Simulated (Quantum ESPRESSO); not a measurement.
# HfS2 (P-3m1): modes at Γ and the response to a field

Aim: the zone-centre modes of HfS2 (P-3m1).

Main program and level: Quantum ESPRESSO 7.5; DFT LDA, scalar-relativistic, plane waves, PseudoDojo norm-conserving pseudopotentials.

**Measured values to reproduce.**

“Stress-Tuned Optical Transitions in Layered 1T-MX2 (M=Hf, Zr, Sn; X=S, Se) Crystals” (2022, pmc:9565717) quotes from earlier work for HfS2, 1T layered (bulk crystal): lattice constant a (a, quoted experimental value) 3.63 Å [Literature value; measurement temperature not stated.]; lattice constant c (c, quoted experimental value) 5.86 Å [Literature value; measurement temperature not stated.].

For HfS2, 1T (CVT-grown single crystal with iodine transport agent, 300 K), “The effect of temperature and excitation energy on Raman scattering in bulk HfS2” (2022, arxiv:2212.05924) gives, by Raman scattering, 1.96 eV excitation: Raman mode (Eg (in-plane) at Gamma) 260.8 cm⁻¹; Raman mode (A1g (out-of-plane) at Gamma) 337.4 cm⁻¹.

Report form: the programs' logs are mostly left out.

## Step 1: The starting structure

Symmetry: P-3m1, No. 164, trigonal system. The conventional cell has a = 3.640 Å, b = 3.640 Å, c = 6.056 Å, α = 90.00°, β = 90.00°, γ = 120.00°. Nearest to Hf lie 6 S at 2.54 Å. Nearest to S lie 3 Hf at 2.54 Å. Farther neighbours and most contacts between anions are not listed.

## Step 2: A first look

A cheap run with smearing and empty bands tells whether the crystal has a gap, which decides between fixed occupations and smearing later on.

Input file probe.in:

```
 &control
    calculation='scf',
    prefix='x',
    outdir='./tmp',
    pseudo_dir='./pseudo',
    tprnfor=.true.,
    tstress=.true.,
    verbosity='high',
 /
 &system
    ibrav=4,
    celldm(1)=6.87796849,
    celldm(3)=1.66376956,
    nat=3,
    ntyp=2,
    ecutwfc=50.0,
    occupations='smearing',
    smearing='gaussian',
    degauss=0.01,
 /
 &electrons
    conv_thr=1.0d-07,
    mixing_beta=0.7,
    electron_maxstep=100,
 /
ATOMIC_SPECIES
 Hf    178.4900  Hf.upf
 S      32.0600  S.upf
ATOMIC_POSITIONS crystal
 Hf     0.000000000   0.000000000   0.000000000
 S      0.666666670   0.333333330   0.763952050
 S      0.333333330   0.666666670   0.236047950
K_POINTS automatic
 6 6 4 0 0 0
```

The run is started by

```bash
$ OMP_NUM_THREADS=1 mpirun -n 4 pw.x -nk 4 -in probe.in > probe.out
```

Wall time 4.2 s (4 MPI ranks of Arm Neoverse V2, shared host); 16 s of CPU time.

Numbers from this step:

```yaml
volume_per_atom: 23.16 Å³
pressure: -4.703 GPa
gap_on_the_k_mesh: 1.072 eV
```

A gap of 1.1 eV opens on this mesh, so the crystal is taken as an insulator; the start stands at -4.7 GPa.

## Step 3: Relaxing the cell and atoms

The harmonic expansion starts where the forces on the atoms vanish, and stress shifts the frequencies, so cell and atoms are relaxed with tight thresholds.

Input file relax.in:

```
 &control
    calculation='vc-relax',
    prefix='x',
    outdir='./tmp',
    pseudo_dir='./pseudo',
    tprnfor=.true.,
    tstress=.true.,
    forc_conv_thr=2.0d-05,
    etot_conv_thr=1.0d-07,
    nstep=40,
 /
 &system
    ibrav=4,
    celldm(1)=6.87796849,
    celldm(3)=1.66376956,
    nat=3,
    ntyp=2,
    ecutwfc=50.0,
    occupations='fixed',
    nbnd=14,
 /
 &electrons
    conv_thr=1.0d-11,
    mixing_beta=0.7,
    electron_maxstep=100,
 /
 &ions
 /
 &cell
    press_conv_thr=0.2,
 /
ATOMIC_SPECIES
 Hf    178.4900  Hf.upf
 S      32.0600  S.upf
ATOMIC_POSITIONS crystal
 Hf     0.000000000   0.000000000   0.000000000
 S      0.666666670   0.333333330   0.763952050
 S      0.333333330   0.666666670   0.236047950
K_POINTS automatic
 9 9 4 0 0 0
```

The run is started by

```bash
$ OMP_NUM_THREADS=1 mpirun -n 4 pw.x -nk 4 -in relax.in > relax.out
```

Run time: 1.8 min. Hardware: 4 MPI ranks.

Step by step:

```
step  energy less that of the first step (eV)  largest force (eV/Å)  pressure (GPa)  volume (Å³)
   1                                   0.0000                0.3012           -4.78        69.47
   2                                  -0.0395                0.0552           -2.13        67.79
   3                                  -0.0511                0.2825           -0.11        66.43
   4                                  -0.0548                0.2706            0.14        66.04
   5                                  -0.0591                0.2132            0.15        65.68
   6                                  -0.0632                0.1191            0.03        65.20
   7                                  -0.0659                0.0151           -0.15        64.63
   8                                  -0.0681                0.0337           -0.24        64.19
   9                                  -0.0717                0.0737           -0.30        63.58
  10                                  -0.0765                0.1010           -0.29        62.78
  11                                  -0.0813                0.1064           -0.15        61.74
  12                                  -0.0828                0.0694           -0.11        61.58
  13                                  -0.0834                0.0187           -0.09        61.82
  14                                  -0.0834                0.0023           -0.02        61.86
  15                                  -0.0834                0.0001            0.00        61.85
  16                                  -0.0787                0.0002           -0.15        61.85
```

```
conventional cell, symmetrised  before  after   change
                         a (Å)   3.640  3.548   -2.5 %
                         b (Å)   3.640  3.548   -2.5 %
                         c (Å)   6.056  5.672   -6.3 %
              volume (Å³/atom)   23.16  20.62  -11.0 %
```

The atoms that moved most (Å, as changes of fractional coordinates times the final cell):

```
atom     dx     dy      dz  length
  S2  0.000  0.000  -0.103   0.103
  S3  0.000  0.000   0.103   0.103
```

Final coordinates:

```xyz
3
Lattice="3.5484 0.0000 0.0000 -1.7742 3.0730 0.0000 0.0000 0.0000 5.6724" Properties=species:S:1:pos:R:3 pbc="T T T"
Hf    0.0000    0.0000    0.0000
S     1.7742    1.0243    4.2305
S     0.0000    2.0487    1.4419
```

The last row of the table of steps is pw.x's closing run on a basis chosen anew for the final cell, so its energy can jump.

Read from the output:

```
volume per atom   : 20.62 Å³
pressure          : -0.1503 GPa
gap on the k-mesh : 0.6486 eV
```

The volume changes by -11.0 % from the cell with which this run began.

## Step 4: Relaxation

A variable-cell run keeps the plane waves of its start, so its end shows a stress on a fresh basis; a second run from that cell removes it.

Edit relax.in of step 3 so:

```diff
@@ -13,4 +13,4 @@
     ibrav=4,
-    celldm(1)=6.87796849,
-    celldm(3)=1.66376956,
+    celldm(1)=6.70558939,
+    celldm(3)=1.59856269,
     nat=3,
@@ -36,4 +36,4 @@
  Hf     0.000000000   0.000000000   0.000000000
- S      0.666666670   0.333333330   0.763952050
- S      0.333333330   0.666666670   0.236047950
+ S      0.666666667   0.333333333   0.745796245
+ S      0.333333333   0.666666667   0.254203755
 K_POINTS automatic
```

Elapsed: 70 s, on 4 MPI ranks.

Step by step:

```
step  energy less that of the first step (eV)  largest force (eV/Å)  pressure (GPa)  volume (Å³)
   1                                   0.0000                0.0002           -0.15        61.85
   2                                   0.0000                0.0102           -0.06        61.81
   3                                  -0.0001                0.0159            0.00        61.76
   4                                  -0.0001                0.0170            0.05        61.70
   5                                  -0.0001                0.0141            0.06        61.66
   6                                  -0.0001                0.0064            0.05        61.61
   7                                  -0.0001                0.0011            0.02        61.58
   8                                  -0.0001                0.0031            0.00        61.58
   9                                  -0.0001                0.0030           -0.01        61.59
  10                                  -0.0001                0.0014           -0.01        61.59
  11                                  -0.0001                0.0002            0.00        61.59
  12                                   0.0002                0.0002           -0.01        61.59
```

```
conventional cell, symmetrised  before  after  change
                         a (Å)   3.548  3.546  -0.1 %
                         b (Å)   3.548  3.546  -0.1 %
                         c (Å)   5.672  5.655  -0.3 %
              volume (Å³/atom)   20.62  20.53  -0.4 %
```

The relaxed structure:

```
CELL_PARAMETERS angstrom
3.54635 0.00000 0.00000
-1.77317 3.07123 0.00000
0.00000 0.00000 5.65459
ATOMIC_POSITIONS crystal
Hf 0.00000 0.00000 0.00000
S 0.66667 0.33333 0.74491
S 0.33333 0.66667 0.25509
```

The last row of the table of steps is pw.x's closing run on a basis chosen anew for the final cell, so its energy can jump.

This step gave:

* volume per atom: 20.53 Å³
* pressure: -0.01100 GPa
* gap on the k-mesh: 0.6232 eV

The volume changes by -0.4 % from the cell with which this run began.

## Step 5: Self-consistent run for the response

Perturbation theory inherits every error of the wavefunctions, so the threshold is set near the limit of the arithmetic. With a gap, occupations are fixed, which also allows the response to an electric field.

Input file scf.in:

```
 &control
    calculation='scf',
    prefix='x',
    outdir='./tmp',
    pseudo_dir='./pseudo',
    tprnfor=.true.,
    tstress=.true.,
 /
 &system
    ibrav=4,
    celldm(1)=6.70162506,
    celldm(3)=1.5944829,
    nat=3,
    ntyp=2,
    ecutwfc=50.0,
    occupations='fixed',
    nbnd=14,
 /
 &electrons
    conv_thr=1.0d-12,
    mixing_beta=0.7,
    electron_maxstep=100,
 /
ATOMIC_SPECIES
 Hf    178.4900  Hf.upf
 S      32.0600  S.upf
ATOMIC_POSITIONS crystal
 Hf     0.000000000   0.000000000   0.000000000
 S      0.666666667   0.333333333   0.744911763
 S      0.333333333   0.666666667   0.255088237
K_POINTS automatic
 9 9 4 0 0 0
```

The run is started by

```bash
$ OMP_NUM_THREADS=1 mpirun -n 4 pw.x -nk 4 -in scf.in > scf.out
```

Wall time 9.8 s (4 MPI ranks); 39 s of CPU time.

The cell stands at -0.011 GPa, close enough for phonons.

## Step 6: Zone-centre response

At q = 0 one unit cell holds all displacements; symmetry groups them into irreducible representations that are solved one by one. The response to a field gives ε∞ and the Born charges, which polar modes need.

Input file ph.in:

```
phonons
 &inputph
    prefix='x',
    outdir='./tmp',
    fildyn='g.dyn',
    tr2_ph=1.0d-18,
    epsil=.true.,
 /
0.000000000000 0.000000000000 0.000000000000
```

The run is started by

```bash
$ OMP_NUM_THREADS=1 mpirun -n 4 ph.x -nk 4 -in ph.in > ph.out
```

Elapsed: 3.7 min, on 4 MPI ranks; 15 min of CPU time.

Read from the output:

| Property | Result |
| --- | --- |
| miss of the charge sum rule | 0.1008 e |
| largest acoustic frequency at the zone centre before the sum rule | 0.69 cm⁻¹ |
| highest optical zone-centre mode (no LO-TO term) | 336.0 cm⁻¹ |
| lowest optical zone-centre mode | 155.2 cm⁻¹ |
| mean high-frequency dielectric constant | 10.87 |
| largest Born charge in size (third of the trace) | 5.423 e |

Born charge (rows field, columns displacement), before the sum rule (e), principal values of the symmetric part by kind of site:

```
atom  atoms with these values    low  middle   high   mean
 Hf1                        1   2.18    7.05   7.05   5.42
  S2                        2  -3.57   -3.57  -1.09  -2.75
```

In full for Hf1:

```
7.05 0.00 0.00
0.00 7.05 0.00
0.00 0.00 2.18
```

High-frequency dielectric tensor:

```
12.87  0.00  0.00
 0.00 12.87  0.00
 0.00  0.00  6.88
```

The acoustic modes at Γ come out as far as 0.7 cm⁻¹ from zero, where they should vanish, a small numerical error; the Born charges miss their sum rule by 0.10 e, too much: mesh or cutoff is short for the field response.

## Step 7: Modes with the sum rule

A rigid shift of the crystal must cost nothing, but grids and finite bases break this; the acoustic sum rule is imposed before the matrix is diagonalised again. With Born charges the intensities follow, and the static dielectric tensor.

Input file dynmat.in:

```
 &input
    fildyn='g.dyn',
    asr='crystal',
    fileig='dynmat.eig',
    lperm=.true.,
 /
```

The run is started by

```bash
$ dynmat.x -in dynmat.in > dynmat.out
```

Elapsed: 0.47 s, on 1 thread.

This step gave:

| Item | Value |
| --- | --- |
| mean static dielectric constant | 34.64 |

Unit eigenvectors of the mass-weighted matrix after the sum rule; no LO-TO term. The modes at Γ (shares of kinetic energy by element, %):

```
mode  frequency (cm⁻¹)  symmetry  Hf %  S %
   1               0.0  acoustic    74   26
   2               0.0  acoustic    74   26
   3               0.0  acoustic    74   26
   4             155.2        Eu    26   74
   5             155.2        Eu    26   74
   6             265.4        Eg     0  100
   7             265.4        Eg     0  100
   8             309.2       A2u    26   74
   9             336.0       A1g     0  100
```

Displacements in mode 4 (155.2 cm⁻¹), the largest set to 1:
```
Hf1 -0.11 -0.36  0.00
S2   0.31  1.00  0.00
S3   0.31  1.00  0.00
```

Displacements in mode 9 (336.0 cm⁻¹), the largest set to 1:
```
Hf1  0.00  0.00  0.00
S2   0.00  0.00  1.00
S3   0.00  0.00 -1.00
```

Degenerate modes summed, no LO-TO term. Infrared lines, with heights relative to the strongest:

```
position (cm⁻¹)  lines merged  label  IR intensity, relative
            155             2     Eu                     100
            265             2     Eg                     0.0
            309             1    A2u                     4.7
            336             1    A1g                     0.0
```

Static dielectric tensor (ions relaxed, fixed cell):

```
48.09  0.00  0.00
 0.00 48.09  0.00
 0.00  0.00  7.73
```

The rule moves no optical mode by more than 0.1 cm⁻¹.

## Step 8: The LO-TO splitting (1 0 0)

A longitudinal polar mode sets up a macroscopic field that stiffens it; the term hangs on the direction from which q goes to zero.

Input file dynmat.in:

```
 &input
    fildyn='g.dyn',
    asr='crystal',
    fileig='dynmat.eig',
    q(1)=1.0,
    q(2)=0.0,
    q(3)=0.0,
 /
```

The run is started by

```bash
$ dynmat.x -in dynmat.in > dynmat.out
```

The job ended after 0.47 s (1 thread).

Read from the output:

```yaml
highest_mode_moved_by_the_lo_to_term: 300.1 cm⁻¹
```

Zone-centre frequencies as printed; negative means imaginary. Modes:

```
mode  frequency (cm⁻¹)
   1                 0
   2                 0
   3                 0
   4             155.2
   5             265.4
   6             265.4
   7             300.1
   8             309.2
   9               336
```

The field moves one mode, from 155 to 300 cm⁻¹; the others stay.

## Step 9: Modes along a direction of q (0 0 1)

Input file dynmat.in:

```
 &input
    fildyn='g.dyn',
    asr='crystal',
    fileig='dynmat.eig',
    q(1)=0.0,
    q(2)=0.0,
    q(3)=1.0,
 /
```

The run is started by

```bash
$ dynmat.x -in dynmat.in > dynmat.out
```

Run time: 0.47 s. Hardware: 1 thread.

Numbers from this step:

```
highest mode moved by the LO-TO term : 327.6 cm⁻¹
```

Zone-centre frequencies as printed; negative means imaginary. Modes:

```
mode  frequency (cm⁻¹)
   1                 0
   2                 0
   3                 0
   4             155.2
   5             155.2
   6             265.4
   7             265.4
   8             327.6
   9               336
```

The field moves one mode, from 309 to 328 cm⁻¹; the others stay.

## Step 10: The LO-TO splitting (1 1 1)

Input file dynmat.in:

```
 &input
    fildyn='g.dyn',
    asr='crystal',
    fileig='dynmat.eig',
    q(1)=1.0,
    q(2)=1.0,
    q(3)=1.0,
 /
```

The run is started by

```bash
$ dynmat.x -in dynmat.in > dynmat.out
```

Elapsed: 0.47 s, on 1 thread.

Numbers from this step:

- highest mode moved by the LO-TO term: 320.7 cm⁻¹

Zone-centre frequencies as printed; negative means imaginary. Modes:

```
mode  frequency (cm⁻¹)
   1                 0
   2                 0
   3                 0
   4             155.2
   5             265.4
   6             265.4
   7             267.1
   8             320.7
   9               336
```

The field moves 2 modes; the highest of them now lies at 321 cm⁻¹, where the highest that moved away lay at 309.

## Step 11: Results

| Item | Value |
| --- | --- |
| space group after relaxation | P-3m1 |
| volume per atom | 20.5 Å³ |
| gap on the k-mesh | 0.623 eV |
| highest optical zone-centre mode (no LO-TO term) | 336.0 cm⁻¹ |
| lowest optical zone-centre mode | 155.2 cm⁻¹ |
| highest mode moved by the LO-TO term (probably not converged in the k mesh) | 327.6 cm⁻¹ |
| mean high-frequency dielectric constant (probably not converged in the k mesh) | 10.9 |
| largest Born charge in size (third of the trace) (probably not converged in the k mesh) | 5.42 e |
| mean static dielectric constant (probably not converged in the k mesh) | 34.6 |
| imaginary optical modes at the zone centre (no q mesh in this session) | none |

At the LDA level the optical modes of HfS2 (P-3m1) at the zone centre (no LO-TO term) run from 155 to 336 cm⁻¹. Along the directions run, the highest mode that the macroscopic field moves lies at 328 cm⁻¹. Lattice motion raises the mean dielectric constant from 10.87 to 34.64. The Born charges miss their sum rule by 0.10 e, a sign that the k mesh or the cutoff is short for the field response. ε∞, the Born charges and what follows from them are probably not converged in the k mesh. Of the 6 optical modes, 3 are infrared active alone and 3 are Raman active alone; inversion symmetry keeps the two sets apart. Left out of this account: PBE with PseudoDojo NC, since it is gradient-corrected and no frozen-mode check or second program bears its response out. What is said of the levels holds for those shown. These are harmonic frequencies at zero temperature: anharmonic shifts and linewidths and thermal expansion are left out. Spin-orbit coupling is left out, which can matter for the heavy elements here. The relaxation ran at 50 Ry, under the 58 Ry recommended for these files; the stress of so short a basis can leave the cell about one per cent too small. The structure comes from a database and need not be the phase that is stable at ambient conditions.

Computed beside measured:

```
                                      quantity  measured  LDA PseudoDojo norm-conserving, Quantum ESPRESSO
                        lattice constant a (Å)      3.63                                    3.546 (-2.3 %)
                        lattice constant c (Å)      5.86                                    5.655 (-3.5 %)
     Raman mode, Eg (in-plane) at Gamma (cm⁻¹)     260.8                                      265 (+1.8 %)
Raman mode, A1g (out-of-plane) at Gamma (cm⁻¹)     337.4                                      336 (-0.4 %)
```

Measured values from pmc:9565717 (2022) and arxiv:2212.05924 (2022).

**Verdict.** The lattice constant a is off by -2.3 %: a clear miss. The lattice constant c is off by -3.5 %: a clear miss. The Raman mode is off by +1.8 %: good agreement. The Raman mode is off by -0.4 %: good agreement. The grades are ours: good and fair within 0.7 and 1.5 % for the lattice constant a, 0.8 and 2 % for the lattice constant c and 3 and 7 % for the Raman mode. For lattice constants and Raman mode the calculation has a static lattice, without zero-point motion or thermal expansion (measured at up to 300 K). Limits of convergence are named above.

[Host names and launcher messages were left out of these logs when they were recorded.]

[Logs are printed without paths, hosts, clocks, repeated set-up lines and the standing remarks that a program may print on its own settings, such as how far it seeks lower states.]

[Hosts, paths, dates, database ids (printed as entryN), source tags and the programs' standing remarks are cut or masked in the printed files.]
